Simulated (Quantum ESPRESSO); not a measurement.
# Hf (Hafnium): converging a phonon run, part 6 of 8

Aim: how the phonons of Hf (Hafnium) move with one setting, and at what cost.

Quantum ESPRESSO 7.5; DFT LDA, scalar-relativistic, plane waves, PseudoDojo norm-conserving pseudopotentials.

So far. Step 42 (Linear response at Γ, ecutrho 696 Ry): The highest optical mode lies at 113.9 cm⁻¹, +0.0 from the run before, and the lowest at 72.1 cm⁻¹. Step 43 (The series together: ecutrho/ecutwfc): The optical modes lie up to 0.0 cm⁻¹ from the reference run of the series, and 0.00 cm⁻¹ in the run next to it. These are the frequencies of ph.x before the sum rule. The relaxed cell has a = 3.107, c = 4.922 Å (conventional setting).

## 46. Self-consistent run for the response, conv_thr 1e-06 Ry

Contents of scf.in:

```
&control
   calculation = 'scf'
   prefix = 'x'
   outdir = './tmp'
   pseudo_dir = './pseudo'
   tprnfor = .true.
   tstress = .true.
/
&system
   ibrav = 4
   celldm(1) = 5.87217501
   celldm(3) = 1.58394751
   nat = 2
   ntyp = 1
   ecutwfc = 58.0
   occupations = 'smearing'
   smearing = 'mv'
   degauss = 0.02
/
&electrons
   conv_thr = 1.0d-06
   mixing_beta = 0.7
   electron_maxstep = 100
/
ATOMIC_SPECIES
 Hf    178.4900  Hf.upf
ATOMIC_POSITIONS crystal
 Hf     0.333333333   0.666666667   0.250000000
 Hf     0.666666667   0.333333333   0.750000000
K_POINTS automatic
 15 15 8 0 0 0
```

The run is started by

```console
> OMP_NUM_THREADS=1 mpirun -n 4 pw.x -nk 4 -in scf.in > scf.out
```

Output:

```text
[banners, grids, parts of the stress and lines that vanish by symmetry left out]
[banner, memory and clock lines left out]
Program PWSCF v.7.5

[...]
kinetic-energy cutoff     =      58.0000  Ry
     charge density cutoff     =     232.0000  Ry
     scf convergence threshold =      1.0E-06
[...]
Exchange-correlation= SLA  PW   NOGX NOGC
                           (   1   4   0   0   0   0   0)
[...]
24 Sym. Ops., with inversion, found (12 have fractional translation)
[...]
number of k points=   135  Marzari-Vanderbilt smearing, width (Ry)=  0.0200
[...]
End of self-consistent calculation
[...]
the Fermi energy is    15.6900 ev
!    total energy              =    -225.78897287 Ry
[...]
convergence has been achieved in   4 iterations
[...]
atom    1 type  1   force =     0.00000000    0.00000000    0.00000000
     atom    2 type  1   force =     0.00000000    0.00000000    0.00000000
     Total force =     0.000000     Total SCF correction =     0.000000
[...]
total   stress  (Ry/bohr**3)                   (kbar)     P=       -0.17
[...]
XML data file, charge density, pseudopotentials, collected wavefunctions
```

The job ended after 9.9 s (4 MPI ranks of Arm Neoverse V2, shared host; 39 s of CPU time).

## 47. Linear response at Γ, conv_thr 1e-06 Ry

It starts from a fresh copy of the ground state of step 46.

Contents of ph.in:

```
phonons
&inputph
   prefix = 'x'
   outdir = './tmp'
   fildyn = 's.dyn'
   tr2_ph = 1.0d-18
   alpha_mix(1) = 0.4
   nmix_ph = 8
/
0.000000000000 0.000000000000 0.000000000000
```

The run is started by

```console
> OMP_NUM_THREADS=1 mpirun -n 4 ph.x -nk 4 -in ph.in > ph.out
```

Output:

```text
[banners, grids, parts of the stress and lines that vanish by symmetry left out]
[banner, memory and clock lines left out]
Program PHONON v.7.5

[...]
Exchange-correlation= PW
                           (   1   4   0   0   0   0   0)
[...]
kinetic-energy cut-off    =      58.0000  Ry
     charge density cut-off    =     232.0000  Ry
     convergence threshold     =      1.0E-18
[...]
Exchange-correlation= PW
                           (   1   4   0   0   0   0   0)
[...]
q = (   0.0000000   0.0000000   0.0000000 )
     25 Sym.Ops. (with q -> -q+G )
     G cutoff =  202.6405  (  16611 G-vectors)     FFT grid: ( 30, 30, 48)
     number of k points=   135  Marzari-Vanderbilt smearing, width (Ry)=  0.0200
[...]
Mode symmetry, D_6h(6/mmm) point group:
[...]
Representation #   1 mode #   1
[...]
End of self-consistent calculation
     Convergence has been achieved
     Representation #   2 modes #   2   3
[...]
End of self-consistent calculation
     Convergence has been achieved
     Representation #   3 mode #   4
[...]
End of self-consistent calculation
     Convergence has been achieved
     Representation #   4 modes #   5   6
[...]
End of self-consistent calculation
     Convergence has been achieved
[...]
q = (    0.000000000   0.000000000   0.000000000 )
[...]
freq (    1) =       0.343871 [THz] =      11.470286 [cm-1]
     freq (    2) =       0.344820 [THz] =      11.501964 [cm-1]
     freq (    3) =       0.344820 [THz] =      11.501964 [cm-1]
     freq (    4) =       2.189325 [THz] =      73.028006 [cm-1]
     freq (    5) =       2.189325 [THz] =      73.028006 [cm-1]
     freq (    6) =       3.430531 [THz] =     114.430213 [cm-1]
[...]
Mode symmetry, D_6h(6/mmm) point group:
     freq (   1-   1) =         11.5  [cm-1]   --> A_2u            I
     freq (   2-   3) =         11.5  [cm-1]   --> E_1u            I
     freq (   4-   5) =         73.0  [cm-1]   --> E_2g            R
     freq (   6-   6) =        114.4  [cm-1]   --> B_1g
```

Elapsed: 3.9 min, on 4 MPI ranks; 16 min of CPU time.

## 48. Ground state, conv_thr 1e-08 Ry

scf.in: that of step 46 with these lines changed.

```diff
@@ -20,3 +20,3 @@
 &electrons
-   conv_thr = 1.0d-06
+   conv_thr = 1.0d-08
    mixing_beta = 0.7
```

The run is started by

```console
> OMP_NUM_THREADS=1 mpirun -n 4 pw.x -nk 4 -in scf.in > scf.out
```

Output:

```text
[banners, grids, parts of the stress and lines that vanish by symmetry left out]
[banner, memory and clock lines left out]
Program PWSCF v.7.5

[...]
kinetic-energy cutoff     =      58.0000  Ry
     charge density cutoff     =     232.0000  Ry
     scf convergence threshold =      1.0E-08
[...]
Exchange-correlation= SLA  PW   NOGX NOGC
                           (   1   4   0   0   0   0   0)
[...]
24 Sym. Ops., with inversion, found (12 have fractional translation)
[...]
number of k points=   135  Marzari-Vanderbilt smearing, width (Ry)=  0.0200
[...]
End of self-consistent calculation
[...]
the Fermi energy is    15.6903 ev
!    total energy              =    -225.78897309 Ry
[...]
convergence has been achieved in   6 iterations
[...]
atom    1 type  1   force =     0.00000000   -0.00000000    0.00000000
     atom    2 type  1   force =    -0.00000000    0.00000000    0.00000000
     Total force =     0.000000     Total SCF correction =     0.000000
[...]
total   stress  (Ry/bohr**3)                   (kbar)     P=       -0.08
[...]
XML data file, charge density, pseudopotentials, collected wavefunctions
```

Run time: 14 s. Hardware: 4 MPI ranks; 53 s of CPU time.

## 49. Zone-centre response, conv_thr 1e-08 Ry

It starts from a fresh copy of the ground state of step 48.

ph.in is that of step 47.

The run is started by

```console
> OMP_NUM_THREADS=1 mpirun -n 4 ph.x -nk 4 -in ph.in > ph.out
```

Output:

```text
[banners, grids, parts of the stress and lines that vanish by symmetry left out]
[banner, memory and clock lines left out]
Program PHONON v.7.5

[...]
Exchange-correlation= PW
                           (   1   4   0   0   0   0   0)
[...]
kinetic-energy cut-off    =      58.0000  Ry
     charge density cut-off    =     232.0000  Ry
     convergence threshold     =      1.0E-18
[...]
Exchange-correlation= PW
                           (   1   4   0   0   0   0   0)
[...]
q = (   0.0000000   0.0000000   0.0000000 )
     25 Sym.Ops. (with q -> -q+G )
     G cutoff =  202.6405  (  16611 G-vectors)     FFT grid: ( 30, 30, 48)
     number of k points=   135  Marzari-Vanderbilt smearing, width (Ry)=  0.0200
[...]
Mode symmetry, D_6h(6/mmm) point group:
[...]
Representation #   1 mode #   1
[...]
End of self-consistent calculation
     Convergence has been achieved
     Representation #   2 modes #   2   3
[...]
End of self-consistent calculation
     Convergence has been achieved
     Representation #   3 mode #   4
[...]
End of self-consistent calculation
     Convergence has been achieved
     Representation #   4 modes #   5   6
[...]
End of self-consistent calculation
     Convergence has been achieved
[...]
q = (    0.000000000   0.000000000   0.000000000 )
[...]
freq (    1) =      -0.070279 [THz] =      -2.344244 [cm-1]
     freq (    2) =      -0.067268 [THz] =      -2.243810 [cm-1]
     freq (    3) =      -0.067268 [THz] =      -2.243810 [cm-1]
     freq (    4) =       2.161095 [THz] =      72.086380 [cm-1]
     freq (    5) =       2.161095 [THz] =      72.086380 [cm-1]
     freq (    6) =       3.413282 [THz] =     113.854838 [cm-1]
[...]
Mode symmetry, D_6h(6/mmm) point group:
     freq (   1-   1) =         -2.3  [cm-1]   --> A_2u            I
     freq (   2-   3) =         -2.2  [cm-1]   --> E_1u            I
     freq (   4-   5) =         72.1  [cm-1]   --> E_2g            R
     freq (   6-   6) =        113.9  [cm-1]   --> B_1g
```

The job ended after 3.9 min (4 MPI ranks; 15 min of CPU time).

## 50. Self-consistent run for the response, conv_thr 1e-10 Ry

scf.in: that of step 48 with these lines changed.

```diff
@@ -20,3 +20,3 @@
 &electrons
-   conv_thr = 1.0d-08
+   conv_thr = 1.0d-10
    mixing_beta = 0.7
```

The run is started by

```console
> OMP_NUM_THREADS=1 mpirun -n 4 pw.x -nk 4 -in scf.in > scf.out
```

Output:

```text
[banners, grids, parts of the stress and lines that vanish by symmetry left out]
[banner, memory and clock lines left out]
Program PWSCF v.7.5

[...]
kinetic-energy cutoff     =      58.0000  Ry
     charge density cutoff     =     232.0000  Ry
     scf convergence threshold =      1.0E-10
[...]
Exchange-correlation= SLA  PW   NOGX NOGC
                           (   1   4   0   0   0   0   0)
[...]
24 Sym. Ops., with inversion, found (12 have fractional translation)
[...]
number of k points=   135  Marzari-Vanderbilt smearing, width (Ry)=  0.0200
[...]
End of self-consistent calculation
[...]
the Fermi energy is    15.6903 ev
!    total energy              =    -225.78897309 Ry
[...]
convergence has been achieved in   7 iterations
[...]
atom    1 type  1   force =     0.00000000   -0.00000000    0.00000000
     atom    2 type  1   force =     0.00000000    0.00000000    0.00000000
     Total force =     0.000000     Total SCF correction =     0.000000
[...]
total   stress  (Ry/bohr**3)                   (kbar)     P=       -0.04
[...]
XML data file, charge density, pseudopotentials, collected wavefunctions
```

Wall time 15 s (4 MPI ranks).

## 51. Zone-centre response, conv_thr 1e-10 Ry

It starts from a fresh copy of the ground state of step 50.

ph.in is that of step 49.

The run is started by

```console
> OMP_NUM_THREADS=1 mpirun -n 4 ph.x -nk 4 -in ph.in > ph.out
```

Output:

```text
[banners, grids, parts of the stress and lines that vanish by symmetry left out]
[banner, memory and clock lines left out]
Program PHONON v.7.5

[...]
Exchange-correlation= PW
                           (   1   4   0   0   0   0   0)
[...]
kinetic-energy cut-off    =      58.0000  Ry
     charge density cut-off    =     232.0000  Ry
     convergence threshold     =      1.0E-18
[...]
Exchange-correlation= PW
                           (   1   4   0   0   0   0   0)
[...]
q = (   0.0000000   0.0000000   0.0000000 )
     25 Sym.Ops. (with q -> -q+G )
     G cutoff =  202.6405  (  16611 G-vectors)     FFT grid: ( 30, 30, 48)
     number of k points=   135  Marzari-Vanderbilt smearing, width (Ry)=  0.0200
[...]
Mode symmetry, D_6h(6/mmm) point group:
[...]
Representation #   1 mode #   1
[...]
End of self-consistent calculation
     Convergence has been achieved
     Representation #   2 modes #   2   3
[...]
End of self-consistent calculation
     Convergence has been achieved
     Representation #   3 mode #   4
[...]
End of self-consistent calculation
     Convergence has been achieved
     Representation #   4 modes #   5   6
[...]
End of self-consistent calculation
     Convergence has been achieved
[...]
q = (    0.000000000   0.000000000   0.000000000 )
[...]
freq (    1) =       0.028941 [THz] =       0.965374 [cm-1]
     freq (    2) =       0.032650 [THz] =       1.089081 [cm-1]
     freq (    3) =       0.032650 [THz] =       1.089081 [cm-1]
     freq (    4) =       2.162416 [THz] =      72.130449 [cm-1]
     freq (    5) =       2.162416 [THz] =      72.130449 [cm-1]
     freq (    6) =       3.414180 [THz] =     113.884798 [cm-1]
[...]
Mode symmetry, D_6h(6/mmm) point group:
     freq (   1-   1) =          1.0  [cm-1]   --> A_2u            I
     freq (   2-   3) =          1.1  [cm-1]   --> E_1u            I
     freq (   4-   5) =         72.1  [cm-1]   --> E_2g            R
     freq (   6-   6) =        113.9  [cm-1]   --> B_1g
```

Run time: 3.8 min. Hardware: 4 MPI ranks.

The highest optical mode lies at 113.9 cm⁻¹, +0.0 from the run before, and the lowest at 72.1 cm⁻¹; 36 response iterations.

## 52. Self-consistent run for the response, conv_thr 1e-12 Ry

scf.in: that of step 50 with these lines changed.

```diff
@@ -20,3 +20,3 @@
 &electrons
-   conv_thr = 1.0d-10
+   conv_thr = 1.0d-12
    mixing_beta = 0.7
```

The run is started by

```console
> OMP_NUM_THREADS=1 mpirun -n 4 pw.x -nk 4 -in scf.in > scf.out
```

Output:

```text
[banners, grids, parts of the stress and lines that vanish by symmetry left out]
[banner, memory and clock lines left out]
Program PWSCF v.7.5

[...]
kinetic-energy cutoff     =      58.0000  Ry
     charge density cutoff     =     232.0000  Ry
     scf convergence threshold =      1.0E-12
[...]
Exchange-correlation= SLA  PW   NOGX NOGC
                           (   1   4   0   0   0   0   0)
[...]
24 Sym. Ops., with inversion, found (12 have fractional translation)
[...]
number of k points=   135  Marzari-Vanderbilt smearing, width (Ry)=  0.0200
[...]
End of self-consistent calculation
[...]
the Fermi energy is    15.6903 ev
!    total energy              =    -225.78897309 Ry
[...]
convergence has been achieved in   8 iterations
[...]
atom    1 type  1   force =    -0.00000000    0.00000000    0.00000000
     atom    2 type  1   force =     0.00000000   -0.00000000    0.00000000
     Total force =     0.000000     Total SCF correction =     0.000000
[...]
total   stress  (Ry/bohr**3)                   (kbar)     P=       -0.05
[...]
XML data file, charge density, pseudopotentials, collected wavefunctions
```

Wall time 17 s (4 MPI ranks).

## 53. Linear response at Γ, conv_thr 1e-12 Ry

It starts from a fresh copy of the ground state of step 52.

ph.in is that of step 51.

The run is started by

```console
> OMP_NUM_THREADS=1 mpirun -n 4 ph.x -nk 4 -in ph.in > ph.out
```

Output:

```text
[banners, grids, parts of the stress and lines that vanish by symmetry left out]
[banner, memory and clock lines left out]
Program PHONON v.7.5

[...]
Exchange-correlation= PW
                           (   1   4   0   0   0   0   0)
[...]
kinetic-energy cut-off    =      58.0000  Ry
     charge density cut-off    =     232.0000  Ry
     convergence threshold     =      1.0E-18
[...]
Exchange-correlation= PW
                           (   1   4   0   0   0   0   0)
[...]
q = (   0.0000000   0.0000000   0.0000000 )
     25 Sym.Ops. (with q -> -q+G )
     G cutoff =  202.6405  (  16611 G-vectors)     FFT grid: ( 30, 30, 48)
     number of k points=   135  Marzari-Vanderbilt smearing, width (Ry)=  0.0200
[...]
Mode symmetry, D_6h(6/mmm) point group:
[...]
Representation #   1 mode #   1
[...]
End of self-consistent calculation
     Convergence has been achieved
     Representation #   2 modes #   2   3
[...]
End of self-consistent calculation
     Convergence has been achieved
     Representation #   3 mode #   4
[...]
End of self-consistent calculation
     Convergence has been achieved
     Representation #   4 modes #   5   6
[...]
End of self-consistent calculation
     Convergence has been achieved
[...]
q = (    0.000000000   0.000000000   0.000000000 )
[...]
freq (    1) =       0.008151 [THz] =       0.271874 [cm-1]
     freq (    2) =       0.018392 [THz] =       0.613494 [cm-1]
     freq (    3) =       0.018392 [THz] =       0.613494 [cm-1]
     freq (    4) =       2.162245 [THz] =      72.124715 [cm-1]
     freq (    5) =       2.162245 [THz] =      72.124715 [cm-1]
     freq (    6) =       3.414089 [THz] =     113.881738 [cm-1]
[...]
Mode symmetry, D_6h(6/mmm) point group:
     freq (   1-   1) =          0.3  [cm-1]   --> A_2u            I
     freq (   2-   3) =          0.6  [cm-1]   --> E_1u            I
     freq (   4-   5) =         72.1  [cm-1]   --> E_2g            R
     freq (   6-   6) =        113.9  [cm-1]   --> B_1g
```

The job ended after 3.8 min (4 MPI ranks).

The highest optical mode lies at 113.9 cm⁻¹, +0.0 from the run before, and the lowest at 72.1 cm⁻¹; 36 response iterations.

## 54. The series together: conv_thr

No sum rule. Series, by row:

```
conv_thr (Ry)  mode 1 (cm⁻¹)  mode 2 (cm⁻¹)  mode 3 (cm⁻¹)  mode 4 (cm⁻¹)  mode 5 (cm⁻¹)  mode 6 (cm⁻¹)  pressure (GPa)  CPU time (s)
      1.00e-4          23.37          24.33          24.33          75.99          75.99            116            0.62         964.1
      1.00e-6          11.47           11.5           11.5          73.03          73.03          114.4           -0.02           973
      1.00e-8          -2.34          -2.24          -2.24          72.09          72.09          113.8           -0.01         978.4
     1.00e-10           0.97           1.09           1.09          72.13          72.13          113.9               0         976.4
     1.00e-12           0.27           0.61           0.61          72.12          72.12          113.9           -0.01         981.7
```

Shifts of the modes along the series. Table of frequency less that of the tightest run by log10 conv_thr:

```csv
log10 conv_thr,optical mode 1 (cm⁻¹),optical mode 3 (cm⁻¹)
-12.00,0,0
-10.00,0.01,0
-8.00,-0.03,-0.03
-6.00,0.91,0.55
-4.00,3.87,2.13
```

The optical modes lie up to 3.9 cm⁻¹ from the reference run of the series, and 0.01 cm⁻¹ in the run next to it. These are the frequencies of ph.x before the sum rule.

## 55. Zone-centre response, tr2_ph 1e-08

tr2_ph bounds the squared change of the induced potential; errors in the frequencies go with its root.

It starts from a fresh copy of the ground state of step 52.

ph.in: that of step 53 with these lines changed.

```diff
@@ -5,3 +5,3 @@
    fildyn = 's.dyn'
-   tr2_ph = 1.0d-18
+   tr2_ph = 1.0d-08
    alpha_mix(1) = 0.4
```

Output:

```text
[banners, grids, parts of the stress and lines that vanish by symmetry left out]
[banner, memory and clock lines left out]
Program PHONON v.7.5

[...]
Exchange-correlation= PW
                           (   1   4   0   0   0   0   0)
[...]
kinetic-energy cut-off    =      58.0000  Ry
     charge density cut-off    =     232.0000  Ry
     convergence threshold     =      1.0E-08
[...]
Exchange-correlation= PW
                           (   1   4   0   0   0   0   0)
[...]
q = (   0.0000000   0.0000000   0.0000000 )
     25 Sym.Ops. (with q -> -q+G )
     G cutoff =  202.6405  (  16611 G-vectors)     FFT grid: ( 30, 30, 48)
     number of k points=   135  Marzari-Vanderbilt smearing, width (Ry)=  0.0200
[...]
Mode symmetry, D_6h(6/mmm) point group:
[...]
Representation #   1 mode #   1
[...]
End of self-consistent calculation
     Convergence has been achieved
     Representation #   2 modes #   2   3
[...]
End of self-consistent calculation
     Convergence has been achieved
     Representation #   3 mode #   4
[...]
End of self-consistent calculation
     Convergence has been achieved
     Representation #   4 modes #   5   6
[...]
End of self-consistent calculation
     Convergence has been achieved
[...]
q = (    0.000000000   0.000000000   0.000000000 )
[...]
freq (    1) =      -4.812699 [THz] =    -160.534370 [cm-1]
     freq (    2) =      -4.812699 [THz] =    -160.534370 [cm-1]
     freq (    3) =      -4.365782 [THz] =    -145.626819 [cm-1]
     freq (    4) =      -4.121591 [THz] =    -137.481492 [cm-1]
     freq (    5) =      -4.121591 [THz] =    -137.481492 [cm-1]
     freq (    6) =      -3.433872 [THz] =    -114.541644 [cm-1]
[...]
Mode symmetry, D_6h(6/mmm) point group:
     freq (   1-   2) =       -160.5  [cm-1]   --> E_1u            I
     freq (   3-   3) =       -145.6  [cm-1]   --> A_2u            I
     freq (   4-   5) =       -137.5  [cm-1]   --> E_2g            R
     freq (   6-   6) =       -114.5  [cm-1]   --> B_1g
```

Run time: 73 s. Hardware: 4 MPI ranks.

(Part 6 of 8 ends here.)

[Host names and launcher messages were left out of these logs when they were recorded.]

[Logs are printed without paths, hosts, clocks, repeated set-up lines and the standing remarks that a program may print on its own settings, such as how far it seeks lower states.]

[Hosts, paths, dates, database ids (printed as entryN), source tags and the programs' standing remarks are cut or masked in the printed files.]
